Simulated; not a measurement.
# Hf (P6_3/mmc, 2 atoms in the cell): from the cell to its phonons

Aim: the vibrations of Hf (P6_3/mmc, 2 atoms in the cell), their spectra, and whether the structure is stable.

Program: an electronic-structure code. Level of theory: DFT PBEsol, scalar-relativistic, plane waves, PAW. Results are calculated unless marked as measured.

Report form: the programs' logs are mostly left out.

### 1. Starting point

Symmetry: P6_3/mmc, No. 194, hexagonal system. Conventional cell: a = 3.197 Å, b = 3.197 Å, c = 5.058 Å, α = 90.00°, β = 90.00°, γ = 120.00°. Nearest to Hf lie 12 Hf at 3.13 to 3.20 Å.

### 2. Bringing the structure to rest

Harmonic phonons are second derivatives at a point where the forces vanish, and they are wanted at zero stress, so atoms and cell are relaxed first.

Contents of input.yaml:

```yaml
crystal:
  lattice:
    - [3.1967, 0.0, 0.0]
    - [-1.59835, 2.7684234083, 0.0]
    - [0.0, 0.0, 5.0578]
  atoms:
    - { symbol: Hf, position: [0.3333333333, 0.6666666667, 0.25] }
    - { symbol: Hf, position: [0.6666666667, 0.3333333333, 0.75] }
kpoints:
  mp_grid: { grid: [18, 18, 10] }
hamiltonian:
  xc: pbesol
scf:
  occupations: { method: gaussian, width: 0.1 }
output:
  forces: true
  stress: true
  eigenvalues: true
relax:
  adjacent_minimum: "off"
  f_tol: 0.005
  max_steps: 80
  cell: { stress_tol: 0.05 }
```

Launch:

```console
dft run input.yaml --threads 4 --pin off --max-ram 14336MiB --backend cpu --events-out ev --progress --plain --runs-dir out
```

Run time: 20 s. Hardware: 4 threads of Arm Neoverse V1, shared host; peak memory 0.55 GiB; 78 s of CPU time.

The steps of the relaxation:

| step | energy less that of the first step (eV) | largest force component (eV/Å) | pressure (GPa) | volume (Å³) |
| --- | --- | --- | --- | --- |
| 1 | 0.0000 | 0.0000 | -3.77 | 44.76 |
| 2 | 0.0205 | 0.0000 | 6.28 | 41.08 |
| 3 | -0.0190 | 0.0000 | -0.25 | 43.31 |
| 4 | -0.0191 | 0.0000 | 0.01 | 43.21 |
| 5* | -0.0187 | 0.0000 | 0.01 | 43.21 |

Relaxation steps marked * repeat the geometry before them on a plane-wave basis chosen anew for their cell, so energy and pressure can jump there. Relaxation step 2 was tried and not accepted.

Forces are held to the 24 operations that the run works with; a distortion that breaks them can't arise in this run.

| conventional cell, symmetrised | before | after | change |
| --- | --- | --- | --- |
| a (Å) | 3.197 | 3.159 | -1.2 % |
| b (Å) | 3.197 | 3.159 | -1.2 % |
| c (Å) | 5.058 | 5.000 | -1.1 % |
| volume (Å³/atom) | 22.38 | 21.60 | -3.5 % |

Final coordinates:

```xyz
2
Lattice="3.1588 0.0000 0.0000 -1.5794 2.7356 0.0000 0.0000 0.0000 5.0002" Properties=species:S:1:pos:R:3 pbc="T T T"
Hf    0.0000    1.8237    1.2501
Hf    1.5794    0.9119    3.7502
```

Numbers from this step:

```
pressure          : 0.009623 GPa
volume per atom   : 21.60 Å³
gap on the k-mesh : 0 eV
```

In this step the volume went from 22.38 to 21.60 Å³/atom.

### 3. Relaxing to small forces for the phonons

Phonons need a cell at rest on their own settings, so the relaxation is repeated with tight tolerances on forces and stress on the k mesh and occupations of the first response run.

input.yaml, the sections that differ from step 2:

```yaml
crystal:
  lattice:
    - [3.1587671963, 0.0, 0.0]
    - [-1.5793835982, 2.7355726366, 0.0]
    - [0.0, 0.0, 5.0002085634]
  atoms:
    - { symbol: Hf, position: [0.3333333333, 0.6666666667, 0.25] }
    - { symbol: Hf, position: [0.6666666667, 0.3333333333, 0.75] }
scf:
  occupations: { method: methfessel_paxton, width: 0.2 }
relax:
  adjacent_minimum: "off"
  f_tol: 0.001
  max_steps: 60
  cell: { stress_tol: 0.01 }
# kpoints, hamiltonian, output: as in step 2
```

Run time: 14 s. Hardware: 4 threads; peak memory 0.54 GiB.

Little changed from the start: no atom moved by 0.005 Å and no cell edge by 0.1 %.

Numbers from this step:

- pressure: 5.58e-4 GPa

The forces vanish by symmetry and the pressure is 0.001 GPa, within the tolerances set. The cell now holds 21.60 Å³/atom.

### 4. Modes at Γ

The zone centre is the only wavevector solved here; it holds the modes that light can see, as far as symmetry allows. No field response is asked, since the mesh shows no gap.

input.yaml, the sections that differ from step 3:

```yaml
crystal:
  lattice:
    - [3.1595489606, 0.0, 0.0]
    - [-1.5797744803, 2.7362496644, 0.0]
    - [0.0, 0.0, 4.9979703984]
  atoms:
    - { symbol: Hf, position: [0.3333333333, 0.6666666667, 0.25] }
    - { symbol: Hf, position: [0.6666666667, 0.3333333333, 0.75] }
output:
  eigenvalues: true
phonons:
  method: dfpt
# kpoints, hamiltonian, scf: as in step 3
# relax: removed
```

Elapsed: 61 s, on 4 threads; peak memory 2.4 GiB; 3.7 min of CPU time.

Numbers from this step:

- sum-rule residual before enforcement: 7.87e-6 eV/Å²
- point group: 6/mmm
- highest optical mode at the zone centre (no LO-TO term): 103.4 cm⁻¹
- lowest optical zone-centre mode: 79.12 cm⁻¹

Patterns of degenerate modes are one choice out of their space. Modes at Γ:

| mode | frequency (cm⁻¹) | symmetry |
| --- | --- | --- |
| 1 | 0.0 | acoustic |
| 2 | 0.0 | acoustic |
| 3 | 0.0 | acoustic |
| 4 | 79.1 | E2g |
| 5 | 79.1 | E2g |
| 6 | 103.4 | B1g |

Displacements in mode 5 (79.1 cm⁻¹), the largest set to 1:
```
Hf1  0.00  1.00  0.00
Hf2  0.00 -1.00  0.00
```

Displacements in mode 6 (103.4 cm⁻¹), the largest set to 1:
```
Hf1  0.00  0.00  1.00
Hf2  0.00  0.00 -1.00
```

Before it was imposed, the acoustic sum rule was missed by 7.9e-6 eV/Å². Small misses are needed for a sound result but don't prove that mesh and cutoff are converged. The lowest optical mode is real, 79.1 cm⁻¹.

### 5. Outcome

```
space group after relaxation (within 0.01 Å)            : P6_3/mmc
volume per atom                                         : 21.6 Å³
electronic character                                    : no gap on this mesh
highest optical mode at the zone centre (no LO-TO term) : 103 cm⁻¹
lowest optical zone-centre mode                         : 79.1 cm⁻¹
imaginary modes at Γ (the only wavevector solved)       : none
```

The structure is stable against zone-centre distortions, since no mode there is imaginary; other wavevectors were not solved, so zone-boundary instabilities are untested. The optical modes at Γ span 79 to 103 cm⁻¹. No dispersion was computed. With no gap, or one that is small against the smearing, the frequencies hang on the k mesh and the smearing, most of all near Kohn anomalies. Spin-orbit coupling is left out, which can matter for the heavy elements here. These are harmonic frequencies at zero temperature: anharmonic shifts, linewidths and thermal expansion are left out.

[Logs are printed without paths, hosts, clocks, repeated set-up lines and the standing remarks that a program may print on its own settings, such as how far it seeks lower states.]

[Hosts, paths, dates, database ids (printed as entryN), source tags and the programs' standing remarks are cut or masked in the printed files.]
